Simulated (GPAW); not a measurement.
# I K edge of the forms of AgI

How far does the I K near-edge structure depend on which form of AgI is probed?

Each spectrum comes from a core-hole supercell calculation (GPAW, LDA, full core hole (charged cell), supercells with 7.4 to 7.9 Å between holes, Gaussian full width 10.6 eV). Logs are left out.

The database entry behind the starting cell differs from later determinations by our own check (about 0.3 % short), so it need not match the best structure at ambient conditions.

### Step 1. The absorbers

| crystal | absorber's surroundings | first and strongest maxima up to 27 eV above its own zero, eV (height) |
| --- | --- | --- |
| AgI (Fm-3m) | 6 Ag at 3.03 Å (octahedral, site symmetry m-3m) | 7.4 eV (1.09) and 24.2 eV (1.32) |
| AgI (F-43m) | 4 Ag at 2.80 Å (tetrahedral, site symmetry -43m) | no clear maximum |

Volume per atom: 27.91 Å³ (Fm-3m) and 33.90 Å³ (F-43m).

### Step 2. The spectra

Energy from each crystal's own zero; each curve has a mean of 1 over its first 20 eV:

| E (eV) | AgI Fm-3m | AgI F-43m |
| --- | --- | --- |
| -2.00 | 0.30 | 0.33 |
| -1.25 | 0.37 | 0.40 |
| -0.50 | 0.45 | 0.48 |
| 0.25 | 0.54 | 0.57 |
| 1.00 | 0.63 | 0.65 |
| 1.75 | 0.72 | 0.73 |
| 2.50 | 0.81 | 0.81 |
| 3.25 | 0.88 | 0.88 |
| 4.00 | 0.95 | 0.93 |
| 4.75 | 1.01 | 0.98 |
| 5.50 | 1.05 | 1.02 |
| 6.25 | 1.08 | 1.04 |
| 7.00 | 1.09 | 1.06 |
| 7.75 | 1.09 | 1.07 |
| 8.50 | 1.08 | 1.07 |
| 9.25 | 1.06 | 1.07 |
| 10.00 | 1.04 | 1.06 |
| 10.75 | 1.03 | 1.06 |
| 11.50 | 1.01 | 1.06 |
| 12.25 | 1.00 | 1.06 |
| 13.00 | 1.00 | 1.06 |
| 13.75 | 1.00 | 1.06 |
| 14.50 | 1.01 | 1.07 |
| 15.25 | 1.03 | 1.07 |
| 16.00 | 1.06 | 1.08 |
| 16.75 | 1.08 | 1.08 |
| 17.50 | 1.12 | 1.09 |
| 18.25 | 1.15 | 1.09 |
| 19.00 | 1.18 | 1.10 |
| 19.75 | 1.21 | 1.10 |
| 20.50 | 1.24 | 1.11 |
| 21.25 | 1.27 | 1.11 |
| 22.00 | 1.29 | 1.12 |
| 22.75 | 1.31 | 1.12 |
| 23.50 | 1.32 | 1.13 |
| 24.25 | 1.32 | 1.14 |
| 25.00 | 1.32 | 1.14 |
| 25.75 | 1.31 | 1.15 |
| 26.50 | 1.29 | 1.16 |
| 27.25 | 1.27 | 1.16 |
| 28.00 | 1.25 | 1.16 |
| 28.75 | 1.23 | 1.17 |
| 29.50 | 1.20 | 1.17 |
| 30.25 | 1.18 | 1.17 |
| 31.00 | 1.15 | 1.16 |
| 31.75 | 1.13 | 1.16 |

### Step 3. Reading

After the best relative shift (up to 4 eV allowed) the shapes differ by 9 % r.m.s. (of the curve's own r.m.s. level). Between 0 and 27 eV on the axis shown, they part most near 23.4 eV, where AgI (Fm-3m) is higher by 0.2. On this measure the closest forms look alike, so telling them apart would rest on single features. How much of a difference is left by the finite cells wasn't tested for these crystals. A K edge sees empty p states on the absorber.

The script folds with a Gaussian, whereas the core hole's own line is a Lorentzian, so the onset is too steep and the first peak too high. Lifetime broadening is put in by hand, and intensities beyond about 20 eV depend on it. The structures are entries of the Crystallography Open Database, used as given.

Wall times in the study that this comes from, which may hold more runs than are used here (GPAW, LDA, AgI, cutoff 430 eV), all on 4 MPI ranks of Arm Neoverse V2, shared host:

| run | atoms | k-mesh | spectrum's k-mesh | empty bands | core hole | runs | wall time |
| --- | --- | --- | --- | --- | --- | --- | --- |
| SCF | 2 | 7×7×7 | – | – | – | 2 | 4.5 to 5.4 s each |
| SCF | 12 | 3×3×3 | – | – | – | 1 | 60 s |
| core-level spectrum | 12 | 3×3×3 | 3×3×3 | 244 | FCH | 1 | 5.4 min |
| SCF | 12 | 2×2×2 | – | – | – | 2 | 22 s each |
| core-level spectrum | 12 | 2×2×2 | 2×2×2 | 202 | FCH | 1 | 2.3 min |

[Hosts, paths, dates, database ids (printed as entryN), source tags and the programs' standing remarks are cut or masked in the printed files.]
